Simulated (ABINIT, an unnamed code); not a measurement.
# Quasiparticle gap of LiF (P6_3mc) in ABINIT, part 2 of 3

Aim: the G0W0 gap of LiF (P6_3mc) on LDA, step by step.

ABINIT 10.8.3.22 (patched build); LDA and many-body steps on it, plane waves. Known limits of the many-body steps: not at the basis limit; coarse k mesh.

So far. Step 2 (Ground state): The gap is direct, at Γ.

### Step 3. Bands along the symmetry lines

Level of this step: DFT, LDA, plane waves, norm-conserving pseudopotentials (ABINIT).

The cheap functional maps the bands first; the places of the edges decide which points the dearer methods must see.

run.abi

```
acell 3*1.0 Angstrom
rprim 
  3.060939817494 -0.000000000024 0.000000000000
  -1.530469908727 2.650851641417 0.000000000000
  0.000000000000 0.000000000000 4.807324570000
ntypat 2
znucl 3 9
natom 4
typat 1 1 2 2
xred 
  0.333333333333 0.666666666667 0.381154260000
  0.666666666667 0.333333333333 0.881154260000
  0.333333333333 0.666666666667 0.993843740000
  0.666666666667 0.333333333333 0.493843740000
pp_dirpath "pseudos"
pseudos "Li.upf, F.upf"
ecut 36
iscf -2
irdden 1
kptopt 0
nkpt 75
kpt 
  0.00000000 0.00000000 0.00000000
  0.06250000 0.00000000 0.00000000
  0.12500000 0.00000000 0.00000000
  0.18750000 0.00000000 0.00000000
  0.25000000 0.00000000 0.00000000
  0.31250000 0.00000000 0.00000000
  0.37500000 0.00000000 0.00000000
  0.43750000 0.00000000 0.00000000
  0.50000000 0.00000000 0.00000000
  0.47916667 0.04166667 0.00000000
  0.45833333 0.08333333 0.00000000
  0.43750000 0.12500000 0.00000000
  0.41666666 0.16666666 0.00000000
  0.39583333 0.20833333 0.00000000
  0.37500000 0.25000000 0.00000000
  0.35416666 0.29166666 0.00000000
  0.33333333 0.33333333 0.00000000
  0.29166666 0.29166666 0.00000000
  0.25000000 0.25000000 0.00000000
  0.20833333 0.20833333 0.00000000
  0.16666666 0.16666666 0.00000000
  0.12500000 0.12500000 0.00000000
  0.08333333 0.08333333 0.00000000
  0.04166667 0.04166667 0.00000000
  0.00000000 0.00000000 0.00000000
  0.00000000 0.00000000 0.06250000
  0.00000000 0.00000000 0.12500000
  0.00000000 0.00000000 0.18750000
  0.00000000 0.00000000 0.25000000
  0.00000000 0.00000000 0.31250000
  0.00000000 0.00000000 0.37500000
  0.00000000 0.00000000 0.43750000
  0.00000000 0.00000000 0.50000000
  0.06250000 0.00000000 0.50000000
  0.12500000 0.00000000 0.50000000
  0.18750000 0.00000000 0.50000000
  0.25000000 0.00000000 0.50000000
  0.31250000 0.00000000 0.50000000
  0.37500000 0.00000000 0.50000000
  0.43750000 0.00000000 0.50000000
  0.50000000 0.00000000 0.50000000
  0.47916667 0.04166667 0.50000000
  0.45833333 0.08333333 0.50000000
  0.43750000 0.12500000 0.50000000
  0.41666666 0.16666666 0.50000000
  0.39583333 0.20833333 0.50000000
  0.37500000 0.25000000 0.50000000
  0.35416666 0.29166666 0.50000000
  0.33333333 0.33333333 0.50000000
  0.29166666 0.29166666 0.50000000
  0.25000000 0.25000000 0.50000000
  0.20833333 0.20833333 0.50000000
  0.16666666 0.16666666 0.50000000
  0.12500000 0.12500000 0.50000000
  0.08333333 0.08333333 0.50000000
  0.04166667 0.04166667 0.50000000
  0.00000000 0.00000000 0.50000000
  0.50000000 0.00000000 0.50000000
  0.50000000 0.00000000 0.43750000
  0.50000000 0.00000000 0.37500000
  0.50000000 0.00000000 0.31250000
  0.50000000 0.00000000 0.25000000
  0.50000000 0.00000000 0.18750000
  0.50000000 0.00000000 0.12500000
  0.50000000 0.00000000 0.06250000
  0.50000000 0.00000000 0.00000000
  0.33333333 0.33333333 0.50000000
  0.33333333 0.33333333 0.43750000
  0.33333333 0.33333333 0.37500000
  0.33333333 0.33333333 0.31250000
  0.33333333 0.33333333 0.25000000
  0.33333333 0.33333333 0.18750000
  0.33333333 0.33333333 0.12500000
  0.33333333 0.33333333 0.06250000
  0.33333333 0.33333333 0.00000000
istwfk *1
nband 17
nbdbuf 2
tolwfr 1e-08
nstep 40
prtwf 0
prtvol 0
indata_prefix "in"
outdata_prefix "out"
tmpdata_prefix "tmp"
```

Command:

```console
$ abinit run.abi > log
```

Numbers of over 12 decimals in the logs are rounded to 6 here.

What it wrote:

```text
.Version 10.8.3.22 of ABINIT. v10.8.2 released Aug 2026.

 Symmetries : space group P6_3 m c (#186); Bravais hP (primitive hexag.)
[... echo of the input left out ...]
== DATASET  1 ==================================================================
-   mpi_nproc: 1, omp_nthreads: -1 (-1 if OMP is not activated)

--- !DatasetInfo
iteration_state: {dtset: 1, }
dimensions: {natom: 4, nkpt: 75, mband: 17, nsppol: 1, nspinor: 1, nspden: 1, mpw: 2751, }
cutoff_energies: {ecut:  36.0, pawecutdg:  -1.0, }
electrons: {nelect:   2.00000000E+01, charge:   0.00000000E+00, occopt:   1.00000000E+00, tsmear:   1.00000000E-02, }

 Real(R)+Recip(G) space primitive vectors, cartesian coordinates (Bohr,Bohr^-1):
 R(1)=  5.7843379  0.0000000  0.0000000  G(1)=  0.1728806  0.0998127  0.0000000
 R(2)= -2.8921690  5.0093836  0.0000000  G(2)=  0.0000000  0.1996254  0.0000000
 R(3)=  0.0000000  0.0000000  9.0845268  G(3)=  0.0000000  0.0000000  0.1100773
 Unit cell volume ucvol=  2.6323296E+02 bohr^3
 Angles (23,13,12)=  9.00000000E+01  9.00000000E+01  1.20000000E+02 degrees

 getcut: wavevector=  0.0000  0.0000  0.0000  ngfft=  32  32  50
         ecut(hartree)=     36.000   => boxcut(ratio)=   2.03775

--- Pseudopotential description ------------------------------------------------
- Li Generated using ONCVPSP code by D. R. Hamann
-  3.00000   3.00000  180309                  znucl, zion, pspdat
12 -1012 1 -1 1944                            pspcod,pspxc,lmax,lloc,mmax
     nproj     2     2     0
  pspatm : epsatm=    2.61415252
         --- l  ekb(1:nproj) -->
             0   -4.854561   -1.448487
             1   -2.179236   -0.444438
 pspatm: atomic psp has been read  and splines computed

- F Generated using ONCVPSP code by D. R. Hamann
-  9.00000   7.00000  201202                  znucl, zion, pspdat
12 -1012 2 -1 824                             pspcod,pspxc,lmax,lloc,mmax
     nproj     2     2     1
  pspatm : epsatm=    4.94580260
         --- l  ekb(1:nproj) -->
             0    6.487052    1.061847
[...]
2   -2.364936
 pspatm: atomic psp has been read  and splines computed

--------------------------------------------------------------------------------

================================================================================
 prteigrs : about to open file out_EIG
 Non-SCF case, kpt    1 (  0.00000  0.00000  0.00000), residuals and eigenvalues=
  4.89E-09  8.43E-10  2.28E-09  3.43E-09  5.02E-09  2.32E-09  6.09E-09  5.76E-09
  8.84E-09  8.23E-09  2.05E-09  7.52E-09  9.61E-09  3.28E-09  6.97E-09  1.36E-07
  1.58E-04
 -1.5411E+00 -1.5392E+00 -7.9874E-01 -7.8975E-01 -1.8464E-01 -1.1891E-01
 -1.1891E-01 -1.0671E-01 -1.0671E-01 -1.0110E-01  1.7925E-01  3.3405E-01
  4.5524E-01  5.7215E-01  5.7215E-01  6.1217E-01  6.1230E-01
 Non-SCF case, kpt    2 (  0.06250  0.00000  0.00000), residuals and eigenvalues=
[...]
Non-SCF case, kpt   74 (  0.33333  0.33333  0.06250), residuals and eigenvalues=
[...]
4.1763E-01  4.1763E-01  5.4441E-01  5.4441E-01  5.5800E-01
 Non-SCF case, kpt   75 (  0.33333  0.33333  0.00000), residuals and eigenvalues=
[...]
-1.5390E+00 -1.5390E+00 -7.9054E-01 -7.9054E-01 -1.8084E-01 -1.4613E-01
 -1.4613E-01 -1.4014E-01 -1.2425E-01 -1.2425E-01  3.3306E-01  3.7704E-01
  4.1922E-01  4.1922E-01  5.4276E-01  5.4276E-01  5.5523E-01

--- !ResultsGS
iteration_state: {dtset: 1, }
comment   : Summary of ground state results
lattice_vectors:
- [  5.7843379,  -0.0000000,   0.0000000, ]
- [ -2.8921690,   5.0093836,   0.0000000, ]
- [  0.0000000,   0.0000000,   9.0845268, ]
lattice_lengths: [   5.78434,    5.78434,    9.08453, ]
lattice_angles: [ 90.000,  90.000, 120.000, ] # degrees, (23, 13, 12)
lattice_volume:   2.6323296E+02
convergence: {deltae:  0.000E+00, res2:  0.000E+00, residm:  9.970E-09, diffor:  0.000E+00, }
etotal    :  -6.36546068E+01
entropy   :   0.00000000E+00
fermie    :  -1.01102758E-01
cartesian_stress_tensor: null
pressure_GPa: null
xred      :
- [  3.3333E-01,   6.6667E-01,   3.8115E-01, Li]
- [  6.6667E-01,   3.3333E-01,   8.8115E-01, Li]
- [  3.3333E-01,   6.6667E-01,   9.9384E-01,  F]
- [  6.6667E-01,   3.3333E-01,   4.9384E-01,  F]
cartesian_forces: null
force_length_stats: {min: null, max: null, mean: null, }

 Integrated electronic density in atomic spheres:
 ------------------------------------------------
 Atom  Sphere_radius  Integrated_density
[...]
================================================================================

 ----iterations are completed or convergence reached----

 Mean square residual over all n,k,spin=   41.789E-10; max=  99.698E-10
 reduced coordinates (array xred) for    4 atoms
[...]
0.333333333333      0.666666666667      0.993843740000
       0.666666666667      0.333333333333      0.493843740000

 cartesian coordinates (angstrom) at end:
    1      1.333e-11     1.767234     1.832332
    2      1.530470     0.883617     4.235995
    3      1.333e-11     1.767234     4.777729
    4      1.530470     0.883617     2.374067
 length scales=  1.889726125908  1.889726125908  1.889726125908 bohr
              =  1.000000000000  1.000000000000  1.000000000000 angstroms
 prteigrs : about to open file out_EIG
 Eigenvalues (hartree) for nkpt=  75  k points:
 kpt#   1, nband= 17, wtk=  1.00000, kpt=  0.0000  0.0000  0.0000 (reduced coord)
[...]
kpt#   2, nband= 17, wtk=  1.00000, kpt=  0.0625  0.0000  0.0000 (reduced coord)
[...]
kpt#   3, nband= 17, wtk=  1.00000, kpt=  0.1250  0.0000  0.0000 (reduced coord)
[...]
kpt#  74, nband= 17, wtk=  1.00000, kpt=  0.3333  0.3333  0.0625 (reduced coord)
[...]
0.55800
 kpt#  75, nband= 17, wtk=  1.00000, kpt=  0.3333  0.3333  0.0000 (reduced coord)
  -1.53899   -1.53899   -0.79054   -0.79054   -0.18084   -0.14613   -0.14613   -0.14014
  -0.12425   -0.12425    0.33306    0.37704    0.41922    0.41922    0.54276    0.54276
   0.55523

== END DATASET(S) ==============================================================
================================================================================

 -outvars: echo values of variables after computation  --------
            nband          17
             nkpt          75
          spgroup         186
 [... the other variables as echoed above ...]

 Calculation completed.
```

This step gave:

```
gap                        : 7.629 eV
k of the valence top       : 0, 0, 0
k of the conduction bottom : 0, 0, 0
least direct gap           : 7.629 eV
```

The gap is 7.629 eV, as in the run before at this level.

The electronic bands at the labelled points (eV, zero at the top of the highest filled band):

```csv
point,band 7,band 8,band 9,band 10,band 11,band 12,band 13,band 14
Γ,-0.48,-0.15,-0.15,0.00,7.63,11.84,15.14,18.32
halfway,-0.79,-0.77,-0.27,-0.19,8.94,12.45,14.60,16.53
M,-1.07,-1.05,-0.57,-0.40,10.99,11.95,14.71,14.79
halfway,-1.26,-0.79,-0.73,-0.50,11.35,12.39,14.38,14.77
K,-1.23,-1.06,-0.63,-0.63,11.81,13.01,14.16,14.16
halfway,-0.92,-0.62,-0.43,-0.24,9.34,12.53,14.97,15.76
Γ,-0.48,-0.15,-0.15,0.00,7.63,11.84,15.14,18.32
halfway,-0.44,-0.37,-0.20,-0.20,8.10,10.87,16.01,18.35
A,-0.32,-0.32,-0.32,-0.32,9.31,9.31,17.41,17.41
halfway,-0.58,-0.58,-0.53,-0.53,10.03,10.03,16.03,16.03
L,-0.73,-0.73,-0.59,-0.59,10.93,10.93,14.71,14.71
halfway,-1.07,-1.07,-0.44,-0.44,11.42,11.42,14.18,14.18
H,-1.37,-1.37,-0.39,-0.39,12.26,12.26,13.26,13.26
halfway,-0.78,-0.78,-0.46,-0.46,10.28,10.28,15.70,15.70
A,-0.32,-0.32,-0.32,-0.32,9.31,9.31,17.41,17.41
jump to L,-0.73,-0.73,-0.59,-0.59,10.93,10.93,14.71,14.71
halfway,-0.96,-0.90,-0.50,-0.49,10.94,11.39,14.66,14.94
M,-1.07,-1.05,-0.57,-0.40,10.99,11.95,14.71,14.79
jump to H,-1.37,-1.37,-0.39,-0.39,12.26,12.26,13.26,13.26
halfway,-1.31,-1.24,-0.50,-0.50,11.93,12.72,13.66,13.66
K,-1.23,-1.06,-0.63,-0.63,11.81,13.01,14.16,14.16
```

### Step 4. Empty states on the mesh, 3×3×2 mesh, 79 bands

The sums over transitions need many empty states on a uniform mesh; this step solves for them.

run.abi

```
acell 3*1.0 Angstrom
rprim 
  3.060939817494 -0.000000000024 0.000000000000
  -1.530469908727 2.650851641417 0.000000000000
  0.000000000000 0.000000000000 4.807324570000
ntypat 2
znucl 3 9
natom 4
typat 1 1 2 2
xred 
  0.333333333333 0.666666666667 0.381154260000
  0.666666666667 0.333333333333 0.881154260000
  0.333333333333 0.666666666667 0.993843740000
  0.666666666667 0.333333333333 0.493843740000
pp_dirpath "pseudos"
pseudos "Li.upf, F.upf"
ecut 36
ngkpt 3 3 2
nshiftk 1
shiftk 0 0 0
kptopt 1
chksymbreak 0
iscf -2
irdden 1
istwfk *1
nband 79
nbdbuf 6
tolwfr 1e-09
nstep 60
prtvol 0
indata_prefix "in"
outdata_prefix "out"
tmpdata_prefix "tmp"
```

Command:

```console
$ abinit run.abi > log
```

What it wrote:

```text
.Version 10.8.3.22 of ABINIT. v10.8.2 released Aug 2026.

 Symmetries : space group P6_3 m c (#186); Bravais hP (primitive hexag.)
[... echo of the input left out ...]
== DATASET  1 ==================================================================
-   mpi_nproc: 1, omp_nthreads: -1 (-1 if OMP is not activated)

--- !DatasetInfo
iteration_state: {dtset: 1, }
dimensions: {natom: 4, nkpt: 6, mband: 79, nsppol: 1, nspinor: 1, nspden: 1, mpw: 2730, }
cutoff_energies: {ecut:  36.0, pawecutdg:  -1.0, }
electrons: {nelect:   2.00000000E+01, charge:   0.00000000E+00, occopt:   1.00000000E+00, tsmear:   1.00000000E-02, }

 Real(R)+Recip(G) space primitive vectors, cartesian coordinates (Bohr,Bohr^-1):
 R(1)=  5.7843379  0.0000000  0.0000000  G(1)=  0.1728806  0.0998127  0.0000000
 R(2)= -2.8921690  5.0093836  0.0000000  G(2)=  0.0000000  0.1996254  0.0000000
 R(3)=  0.0000000  0.0000000  9.0845268  G(3)=  0.0000000  0.0000000  0.1100773
 Unit cell volume ucvol=  2.6323296E+02 bohr^3
 Angles (23,13,12)=  9.00000000E+01  9.00000000E+01  1.20000000E+02 degrees

 getcut: wavevector=  0.0000  0.0000  0.0000  ngfft=  32  32  50
         ecut(hartree)=     36.000   => boxcut(ratio)=   2.03775

--- Pseudopotential description ------------------------------------------------
- Li Generated using ONCVPSP code by D. R. Hamann
-  3.00000   3.00000  180309                  znucl, zion, pspdat
12 -1012 1 -1 1944                            pspcod,pspxc,lmax,lloc,mmax
     nproj     2     2     0
  pspatm : epsatm=    2.61415252
         --- l  ekb(1:nproj) -->
             0   -4.854561   -1.448487
             1   -2.179236   -0.444438
 pspatm: atomic psp has been read  and splines computed

- F Generated using ONCVPSP code by D. R. Hamann
-  9.00000   7.00000  201202                  znucl, zion, pspdat
12 -1012 2 -1 824                             pspcod,pspxc,lmax,lloc,mmax
     nproj     2     2     1
  pspatm : epsatm=    4.94580260
         --- l  ekb(1:nproj) -->
             0    6.487052    1.061847
[...]
2   -2.364936
 pspatm: atomic psp has been read  and splines computed

--------------------------------------------------------------------------------

================================================================================
 prteigrs : about to open file out_EIG
 Non-SCF case, kpt    1 (  0.00000  0.00000  0.00000), residuals and eigenvalues=
  5.92E-10  5.00E-10  3.86E-11  3.90E-11  6.38E-11  7.55E-11  1.18E-10  9.33E-11
  8.39E-11  8.11E-11  1.57E-10  7.24E-10  7.10E-10  1.60E-10  4.33E-10  7.71E-11
  5.37E-10  2.26E-10  1.66E-10  5.34E-11  2.63E-10  1.34E-10  3.30E-10  8.42E-11
[...]
3.99E-10  9.88E-10  2.59E-09  2.63E-08  4.90E-06  2.57E-05  2.71E-05
 -1.5411E+00 -1.5392E+00 -7.9874E-01 -7.8975E-01 -1.8464E-01 -1.1891E-01
 -1.1891E-01 -1.0671E-01 -1.0671E-01 -1.0110E-01  1.7925E-01  3.3405E-01
  4.5524E-01  5.7215E-01  5.7215E-01  6.1217E-01  6.1217E-01  6.3686E-01
[...]
2.6248E+00  2.6248E+00  2.7204E+00  2.7233E+00  2.7304E+00  2.7304E+00
  2.7763E+00  2.7763E+00  2.7983E+00  2.7983E+00  2.8818E+00  2.8818E+00
  2.9004E+00
 prteigrs : prtvol=0 or 1, do not print more k-points.

--- !ResultsGS
iteration_state: {dtset: 1, }
comment   : Summary of ground state results
lattice_vectors:
- [  5.7843379,  -0.0000000,   0.0000000, ]
- [ -2.8921690,   5.0093836,   0.0000000, ]
- [  0.0000000,   0.0000000,   9.0845268, ]
lattice_lengths: [   5.78434,    5.78434,    9.08453, ]
lattice_angles: [ 90.000,  90.000, 120.000, ] # degrees, (23, 13, 12)
lattice_volume:   2.6323296E+02
convergence: {deltae:  0.000E+00, res2:  0.000E+00, residm:  9.926E-10, diffor:  0.000E+00, }
etotal    :  -6.36546068E+01
entropy   :   0.00000000E+00
fermie    :  -1.01102758E-01
cartesian_stress_tensor: null
pressure_GPa: null
xred      :
- [  3.3333E-01,   6.6667E-01,   3.8115E-01, Li]
- [  6.6667E-01,   3.3333E-01,   8.8115E-01, Li]
- [  3.3333E-01,   6.6667E-01,   9.9384E-01,  F]
- [  6.6667E-01,   3.3333E-01,   4.9384E-01,  F]
cartesian_forces: null
force_length_stats: {min: null, max: null, mean: null, }

 Integrated electronic density in atomic spheres:
 ------------------------------------------------
 Atom  Sphere_radius  Integrated_density
[...]
================================================================================

 ----iterations are completed or convergence reached----

 Mean square residual over all n,k,spin=   33.623E-11; max=  99.259E-11
 reduced coordinates (array xred) for    4 atoms
[...]
0.333333333333      0.666666666667      0.993843740000
       0.666666666667      0.333333333333      0.493843740000

 cartesian coordinates (angstrom) at end:
    1      1.333e-11     1.767234     1.832332
    2      1.530470     0.883617     4.235995
    3      1.333e-11     1.767234     4.777729
    4      1.530470     0.883617     2.374067
 length scales=  1.889726125908  1.889726125908  1.889726125908 bohr
              =  1.000000000000  1.000000000000  1.000000000000 angstroms
 prteigrs : about to open file out_EIG
 Eigenvalues (hartree) for nkpt=   6  k points:
 kpt#   1, nband= 79, wtk=  0.05556, kpt=  0.0000  0.0000  0.0000 (reduced coord)
[...]
2.32264    2.41494    2.41925    2.41925    2.45998    2.53575    2.53575    2.58187
   2.58187    2.60987    2.62481    2.62481    2.72038    2.72332    2.73037    2.73037
   2.77628    2.77628    2.79832    2.79832    2.88181    2.88185    2.90037
 prteigrs : prtvol=0 or 1, do not print more k-points.

== END DATASET(S) ==============================================================
================================================================================

 -outvars: echo values of variables after computation  --------
            nband          79
             nkpt           6
          spgroup         186
 [... the other variables as echoed above ...]

 Calculation completed.
```

Numbers from this step:

* gap: 7.629 eV
* k of the valence top: 0, 0, 0
* k of the conduction bottom: 0, 0, 0
* least direct gap: 7.629 eV
* k points computed: 6
* lowest point of the top converged band, above the valence top: 76.2283 eV

On this mesh the gap is 7.629 eV.

[end of part 2 of 3]

[Paths, hosts, dates, memory and timing lines, banners, echoed tables and standing remarks are left out of the program output.]

[Logs are printed without paths, hosts, clocks, repeated set-up lines and the standing remarks that a program may print on its own settings, such as how far it seeks lower states.]

[Runs of the session that timed out or met a known fault of the program may be left out.]

[Hosts, paths, dates, database ids (printed as entryN), source tags and the programs' standing remarks are cut or masked in the printed files.]

[G0W0 gaps are taken among the corrected bands and points alone; a level outside them can change the order at an edge.]

[Where the unnamed code stands beside ABINIT at settings called matched, ABINIT's density can come from a denser mesh and the files from another edition; pairs whose starting gaps differed by over 0.03 eV were left out, so agreement reads better than it is.]
